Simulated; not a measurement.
# PIr2 (Fm-3m): phonons and vibrational spectra

Aim: the vibrations of PIr2 (Fm-3m), their spectra, and whether the structure is stable.

Calculated with an electronic-structure code; DFT PBEsol, scalar-relativistic, plane waves, PAW; PAW set soft_1.

This is a report of a sequence of runs, with most program output left out.

The database entry behind the starting cell differs from later determinations by our own check (0.1 to 0.3 % short, probably kX units), so it need not match the best structure at ambient conditions.

### Step 1. Starting point

Symmetry: Fm-3m, No. 225, cubic system. Conventional cell: a = 5.535 Å, b = 5.535 Å, c = 5.535 Å, α = 90.00°, β = 90.00°, γ = 90.00°. Nearest to P lie 8 Ir at 2.40 Å. Nearest to Ir lie 4 P at 2.40 Å. Farther neighbours are not listed.

### Step 2. Bringing the structure to rest

Harmonic phonons are second derivatives at a point where the forces vanish, and they are wanted at zero stress, so atoms and cell are relaxed first.

File input.yaml:

```yaml
crystal:
  lattice:
    - [0.0, 2.7675, 2.7675]
    - [2.7675, 0.0, 2.7675]
    - [2.7675, 2.7675, 0.0]
  atoms:
    - { symbol: P, position: [0.0, 0.0, 0.0] }
    - { symbol: Ir, position: [0.25, 0.25, 0.25] }
    - { symbol: Ir, position: [0.75, 0.75, 0.75] }
kpoints:
  mp_grid: { grid: [14, 14, 14] }
hamiltonian:
  xc: pbesol
  pseudopotentials: { kind: paw, paw: { folder: soft_1 }, xc_functional: pbe }
scf:
  occupations: { method: gaussian, width: 0.1 }
output:
  forces: true
  stress: true
  eigenvalues: true
  write_density: true
  write_potential: true
  elf: true
  volumetric_format: npy
relax:
  adjacent_minimum: "off"
  f_tol: 0.005
  max_steps: 80
  cell: { stress_tol: 0.05 }
```

Command:

```console
$ dft run input.yaml --threads 4 --pin off --max-ram 10240MiB --backend cpu --events-out ev --progress --plain --runs-dir out
```

Elapsed: 5.1 s, on 4 threads of Arm Neoverse V2, shared host; peak memory 0.41 GiB; 19 s of CPU time.

Little changed from the start: no atom moved by 0.005 Å and no cell edge by 0.1 %.

This step gave:

| Property | Result |
| --- | --- |
| pressure | -5.58e-4 GPa |
| volume per atom | 14.11 Å³ |
| gap on the k-mesh | 0 eV |

ELF in the ac plane of a cell with a along [110], b along [-110] and c along [001] of the cube at fractional y = 0.000, with atoms of P and Ir within 0.2 Å of it. It is the smooth field of the valence electrons, not physical close to the nuclei.

Ten even steps from '_' (0.03) to '@' (0.66), each cell a mean:
```
__++@@##======++%%%%::__++@@##======++%%%%::
**@@%%**********##@@##**@@%%**********##@@##
####****%%%%%%##**########****%%%%%%##**####
--====##%%**##%%++====--====##%%**##%%++====
..::--**%%%%%%%%==--::..::--**%%%%%%%%==--::
__..--==******++--::..__..--==******++--::..
____::--======--::..______::--======--::..__
____..--======--::..______..--======--::..__
__..::--========--..____..::--========--..__
..::--++########==::....::--++########==::..
::--==##%%##%%%%++--::::--==##%%##%%%%++--::
++++++##%%##%%%%++++++++++++##%%##%%%%++++++
%%%%##**####%%##**%%%%%%%%##**####%%##**%%%%
--%%@@**++====++%%@@++--%%@@**++====++%%@@++
__==@@##++====**@@##____==@@##++====**@@##__
```
Columns run along a (7.8 Å), rows up along c (5.5 Å), edges of the conventional cell, whose origin can differ from the input's. Atoms in or near the plane, at fractional coordinates: P at (0.00, 0.00), P at (0.50, 0.00), Ir at (0.25, 0.25), Ir at (0.75, 0.25), Ir at (0.25, 0.75), Ir at (0.75, 0.75).

Valence density in the ac plane of a cell with a along [110], b along [-110] and c along [001] of the cube at fractional y = 0.000, with atoms of P and Ir within 0.2 Å of it. It is the smooth field of the valence electrons, not physical close to the nuclei.

Ten even steps from '0' (0.0 e/Å³) to '9' (9.6 e/Å³), each cell a mean:
```
0000000000000000000000
0000122100000001221000
0001576300000015763000
0002799410000027994100
0001587300000015873000
0000122100000001221000
0000000000000000000000
0000000000000000000000
0000011000000000110000
0001354100000013541000
0002698400000026984000
0002698410000026984100
0001354200000013542000
0000011000000000110000
0000000000000000000000
```
Columns run along a (7.8 Å), rows up along c (5.5 Å), edges of the conventional cell, whose origin can differ from the input's. Atoms in or near the plane, at fractional coordinates: P at (0.00, 0.00), P at (0.50, 0.00), Ir at (0.25, 0.25), Ir at (0.75, 0.25), Ir at (0.25, 0.75), Ir at (0.75, 0.75).

Electrostatic potential energy in the ac plane of a cell with a along [110], b along [-110] and c along [001] of the cube at fractional y = 0.000, with atoms of P and Ir within 0.2 Å of it. With pseudopotentials it is smooth inside the atoms' cores, unlike the true potential.

Values in eV, 8 rows by 16 columns, each cell a mean:
```
-24  -3  14   3   0  12   6 -20 -24  -3  14   3   0  12   6 -20
 16  17  -7 -45 -50 -22  14  16  16  17  -7 -45 -50 -22  14  16
 24  21  -1 -37 -43 -14  17  23  24  21  -1 -37 -43 -14  17  23
 25  24  20  12  10  18  23  24  25  24  20  12  10  18  23  24
 24  23  17   3   0  13  22  24  24  23  17   3   0  13  22  24
 23  20  -6 -45 -50 -22  16  23  23  20  -6 -45 -50 -22  16  23
  8  14  -1 -37 -43 -15  14  10   8  14  -1 -37 -43 -15  14  10
-28  -8  15  12  10  16   3 -26 -28  -8  15  12  10  16   3 -26
```
Columns run along a (7.8 Å; values clipped at the 3rd and 97th percentile), rows up along c (5.5 Å), edges of the conventional cell, whose origin can differ from the input's. Atoms in or near the plane, at fractional coordinates: P at (0.00, 0.00), P at (0.50, 0.00), Ir at (0.25, 0.25), Ir at (0.75, 0.25), Ir at (0.25, 0.75), Ir at (0.75, 0.75).

In this step the volume went from 14.13 to 14.11 Å³/atom.

### Step 3. Relaxing to small forces for the phonons

Phonons need a cell at rest on their own settings, so the relaxation is repeated with tight tolerances on forces and stress on the k mesh and occupations of the first response run.

File input.yaml:

```yaml
crystal:
  lattice:
    - [0.0, 2.7661450081, 2.7661450081]
    - [2.7661450081, 0.0, 2.7661450081]
    - [2.7661450081, 2.7661450081, 0.0]
  atoms:
    - { symbol: P, position: [0.0, 0.0, 0.0] }
    - { symbol: Ir, position: [0.25, 0.25, 0.25] }
    - { symbol: Ir, position: [0.75, 0.75, 0.75] }
kpoints:
  mp_grid: { grid: [16, 16, 16] }
hamiltonian:
  xc: pbesol
  pseudopotentials: { kind: paw, paw: { folder: soft_1 }, xc_functional: pbe }
scf:
  occupations: { method: methfessel_paxton, width: 0.2 }
output:
  forces: true
  stress: true
  eigenvalues: true
relax:
  adjacent_minimum: "off"
  f_tol: 0.001
  max_steps: 60
  cell: { stress_tol: 0.01 }
```

It took 4.7 s on 4 threads; peak memory 0.43 GiB; 17 s of CPU time.

Little changed from the start: no atom moved by 0.005 Å and no cell edge by 0.1 %.

Numbers from this step:

```
pressure : -0.006431 GPa
```

The forces vanish by symmetry and the pressure is -0.006 GPa, within the tolerances set. The cell now holds 14.11 Å³/atom.

### Step 4. Zone-centre response

The zone centre comes first: it holds the modes that light can see, as far as symmetry allows. No field response is asked, since the mesh shows no gap.

input.yaml, the sections that differ from step 3:

```yaml
crystal:
  lattice:
    - [0.0, 2.7662066791, 2.7662066791]
    - [2.7662066791, 0.0, 2.7662066791]
    - [2.7662066791, 2.7662066791, 0.0]
  atoms:
    - { symbol: P, position: [0.0, 0.0, 0.0] }
    - { symbol: Ir, position: [0.25, 0.25, 0.25] }
    - { symbol: Ir, position: [0.75, 0.75, 0.75] }
output:
  eigenvalues: true
phonons:
  method: dfpt
# kpoints, hamiltonian, scf: as in step 3
# relax: removed
```

Run time: 25 s. Hardware: 4 threads; peak memory 1.2 GiB; 93 s of CPU time.

This step gave:

```yaml
sum_rule_residual_before_enforcement: 1.06e-5 eV/Å²
point_group: m-3m
highest_optical_mode_at_the_zone_centre_no_lo_to_term: 330.5 cm⁻¹
lowest_optical_zone_centre_mode: 183.7 cm⁻¹
```

Patterns of degenerate modes are one choice out of their space. Modes at Γ, with each element's share of the kinetic energy:

```tsv
mode	frequency (cm⁻¹)	symmetry	P %	Ir %
1	0.0	acoustic	7	93
2	0.0	acoustic	7	93
3	0.0	acoustic	7	93
4	183.7	T2g	0	100
5	183.7	T2g	0	100
6	183.7	T2g	0	100
7	330.5	T1u	93	7
8	330.5	T1u	93	7
9	330.5	T1u	93	7
```

Displacements in mode 5 (183.7 cm⁻¹), the largest set to 1:
```
P1   0.00  0.00  0.00
Ir2  1.00 -0.22  0.00
Ir3 -1.00  0.22  0.00
```

Displacements in mode 9 (330.5 cm⁻¹), the largest set to 1:
```
P1   1.00  0.00  0.00
Ir2 -0.08  0.00  0.00
Ir3 -0.08  0.00  0.00
```

Before it was imposed, the acoustic sum rule was missed by 1.1e-5 eV/Å². Small misses are needed for a sound result but don't prove that mesh and cutoff are converged. The lowest optical mode is real, 184 cm⁻¹.

### Step 5. Response at finite wavevector

Stability and thermal properties need the whole zone. Linear response on a 4×4×4 q mesh gives force constants as far as a supercell of that size would.

input.yaml: that of step 4 with these lines changed.

```diff
@@ -20 +20,8 @@
   method: dfpt
+  qmesh: [4, 4, 4]
+  temperatures: { t_max: 1000, t_step: 50 }
+  qpath:
+    path:
+      - [[0.0, 0.0, 0.0], [0.5, 0.0, 0.5], [0.625, 0.25, 0.625]]
+      - [[0.375, 0.375, 0.75], [0.0, 0.0, 0.0], [0.5, 0.5, 0.5], [0.5, 0.25, 0.75], [0.5, 0.0, 0.5]]
+    npoints: 10
```

Run time: 21 min. Hardware: 4 threads; peak memory 6.1 GiB; 84 min of CPU time.

Numbers from this step:

| Quantity | Value |
| --- | --- |
| sum-rule residual before enforcement | 8.45e-6 eV/Å² |
| lowest frequency on the path | 0 cm⁻¹ |
| highest frequency on the path or at a solved wavevector | 442.5 cm⁻¹ |
| mean frequency | 207.4 cm⁻¹ |
| Debye temperature (second moment) | 439 K |
| logarithmic mean frequency | 175.6 cm⁻¹ |
| lowest mode on the q mesh (acoustic modes at Γ apart) | 22.28 cm⁻¹ |
| zero-point energy per atom | 38.58 meV |
| heat capacity at 300 K | 22.57 J/(mol atoms K) |
| vibrational entropy at 300 K | 30.49 J/(mol atoms K) |
| edges of the widest gap between branches, on path and mesh | 207.2, 327.3 cm⁻¹ |

Frequencies (cm⁻¹) solved at each irreducible wavevector; negative means imaginary. Frequencies by wavevector, by row:

```tsv
q in reciprocal lattice units	star	mode 1	mode 2	mode 3	mode 4	mode 5	mode 6	mode 7	mode 8	mode 9
0 0 0	1	0	0	0	183.7	183.7	183.7	330.5	330.5	330.5
0 0 0.25	8	81.6	81.6	108	172.4	173.2	173.2	329.2	329.2	385.9
0 0 -0.5	4	132.2	132.2	138.8	141.9	141.9	172.4	327.3	327.3	396.2
0 0.25 0.25	6	53	53	140.6	152.6	173.6	173.6	332.5	332.5	399.1
0 0.25 -0.5	24	86.8	102.2	113.2	156.4	163.6	192.5	333.2	345.7	402.6
0 0.25 -0.25	12	57.3	128.2	138.4	147.6	157.5	189.1	330.1	345.9	387.9
0 -0.5 -0.5	3	22.3	78.2	78.2	154.8	154.8	207.2	336.6	336.6	442.5
0.25 -0.5 -0.25	6	22.9	80.6	144.2	144.2	163.4	205.1	336.6	376	376
```

Interpolated from a 4×4×4 q mesh. Phonon branches along the path, in cm⁻¹:

```tsv
point	branch 1	branch 2	branch 3	branch 4	branch 5	branch 6	branch 7	branch 8	branch 9
Γ	0	0	0	184	184	184	330	330	330
halfway	53	53	141	153	174	174	332	332	399
X	22	78	78	155	155	207	337	337	442
halfway	29	87	90	154	158	206	336	341	431
U	43	106	111	152	163	204	335	355	402
jump to K	43	106	111	152	163	204	335	355	402
halfway	51	106	136	152	164	185	328	336	390
Γ	0	0	0	184	184	184	330	330	330
halfway	82	82	108	172	173	173	329	329	386
L	132	132	139	142	142	172	327	327	396
halfway	87	112	138	145	163	191	332	351	387
W	23	81	144	144	163	205	337	376	376
halfway	27	80	110	154	160	206	337	346	421
X	22	78	78	155	155	207	337	337	442
```

The phonon density of states has structure finer than the step of the table below, so its rows give means over 20 cm⁻¹, whole bins alone (the curve runs from 2.5 to 442 cm⁻¹). Peaks (cm⁻¹: height): 132.5: 0.0475, 162.5: 0.135, 182.5: 0.0534, 332.5: 0.163, 392.5: 0.0444.

Tetrahedra on a 20×20×20 mesh, mean over bins of 5 cm-1. Interpolated from a 4×4×4 q mesh. The phonon density of states by wavenumber; means over each step:

```tsv
wavenumber (cm⁻¹)	phonon density of states (1/cm⁻¹/cell)
20	0.00167
40	0.0103
60	0.0233
80	0.0264
100	0.0289
120	0.0344
140	0.0415
160	0.0750
180	0.0370
200	0.0211
220	4.0e-4
240	0
260	0
280	0
300	0
320	0.0212
340	0.0665
360	0.0136
380	0.0153
400	0.0256
420	0.00640
```

The partial phonon density of states has structure finer than the step of the table below, so its rows give means over 20 cm⁻¹, whole bins alone (the curve runs from -10 to 465 cm⁻¹). Peaks (cm⁻¹: height): Ir 163.3: 0.0880, 181.2: 0.0465, 333.6: 0.0137; P 333.6: 0.115, 393.4: 0.0398.

Phonopy on the run's constants, 17x17x17 mesh, Gaussian sigma 3.4 cm-1. Interpolated from a 4×4×4 q mesh. The partial phonon density of states by wavenumber; means over each step; values in 1/cm⁻¹/cell:

```tsv
wavenumber (cm⁻¹)	Ir	P
0	5.0e-5	3.8e-6
20	0.00201	7.0e-5
40	0.00987	2.6e-4
60	0.0224	5.3e-4
80	0.0261	5.4e-4
100	0.0282	6.1e-4
120	0.0328	0.00101
140	0.0410	0.00175
160	0.0689	0.00442
180	0.0368	0.00108
200	0.0209	1.7e-4
220	5.5e-4	2.7e-7
240	0	0
260	0	0
280	0	0
300	0	0
320	0.00206	0.0191
340	0.00668	0.0599
360	7.1e-4	0.0127
380	4.4e-4	0.0152
400	5.0e-4	0.0248
420	4.0e-5	0.00638
440	1.8e-6	0.00160
```

Harmonic thermodynamic functions per atom, from the density of states. Interpolated from a 4×4×4 q mesh. Thermodynamic functions, by row:

```tsv
T (K)	F_vib (meV/atom)	S (J/mol-atom/K)	C_V (J/mol-atom/K)
0	38.58	0	0
50	38.09	3.096	6.228
100	34.74	9.892	13.57
200	18.03	21.77	20.25
300	-9.28	30.49	22.57
400	-44.46	37.13	23.54
500	-85.79	42.44	24.02
600	-132.1	46.85	24.3
700	-182.7	50.61	24.46
800	-236.9	53.88	24.57
900	-294.2	56.78	24.65
1000	-354.5	59.38	24.7
```

Harmonic mean-square displacement, third of the trace. Interpolated from a 4×4×4 q mesh. Mean square displacements, by row:

```tsv
T (K)	P1 U_eq (Å²)	Ir2 U_eq (Å²)	Ir3 U_eq (Å²)
0	0.00174	7.70e-4	7.70e-4
100	0.00202	0.00147	0.00147
300	0.00358	0.00391	0.00391
600	0.00654	0.00771	0.00771
```

Symmetry leaves 8 wavevectors to solve. The lowest mode among them, the acoustic zeros apart, lies at q = (0, -0.5, -0.5) and is real, 22.3 cm⁻¹.

### Step 6. Outcome

| Quantity | Value |
| --- | --- |
| space group after relaxation (within 0.01 Å) | Fm-3m |
| volume per atom | 14.1 Å³ |
| electronic character | no gap on this mesh |
| highest optical mode at the zone centre (no LO-TO term) | 330 cm⁻¹ |
| lowest optical zone-centre mode | 184 cm⁻¹ |
| lowest mode on the q mesh (acoustic modes at Γ apart) | 22.3 cm⁻¹ |
| highest frequency on the path or at a solved wavevector | 442 cm⁻¹ |
| zero-point energy per atom | 38.6 meV |
| heat capacity at 300 K | 22.6 J/(mol atoms K) |
| vibrational entropy at 300 K | 30.5 J/(mol atoms K) |
| Debye temperature (second moment) | 439 K |
| imaginary modes on the 4×4×4 q mesh | none |

What this shows: The structure is a minimum as far as tested: no mode is imaginary at the 8 irreducible wavevectors of the 4×4×4 mesh, and the softest away from the acoustic zeros lies at 22 cm⁻¹. The optical modes at Γ span 184 to 330 cm⁻¹. The highest mode in this list at Γ, 330.5 cm⁻¹, is mostly motion of P (93 % of the kinetic energy). On the path and the mesh, the widest gap between branches runs from 207 to 327 cm⁻¹. With no gap, or one that is small against the smearing, the frequencies hang on the k mesh and the smearing, most of all near Kohn anomalies. The phonon runs are without spin polarisation, although the cell has an odd electron count. Spin-orbit coupling is left out, which can matter for the heavy elements here. The PAW files were made for PBE and serve the other functionals too. These are harmonic frequencies at zero temperature: anharmonic shifts, linewidths and thermal expansion are left out.

[Logs are printed without paths, hosts, clocks, repeated set-up lines and the standing remarks that a program may print on its own settings, such as how far it seeks lower states.]

[Hosts, paths, dates, database ids (printed as entryN), source tags and the programs' standing remarks are cut or masked in the printed files.]
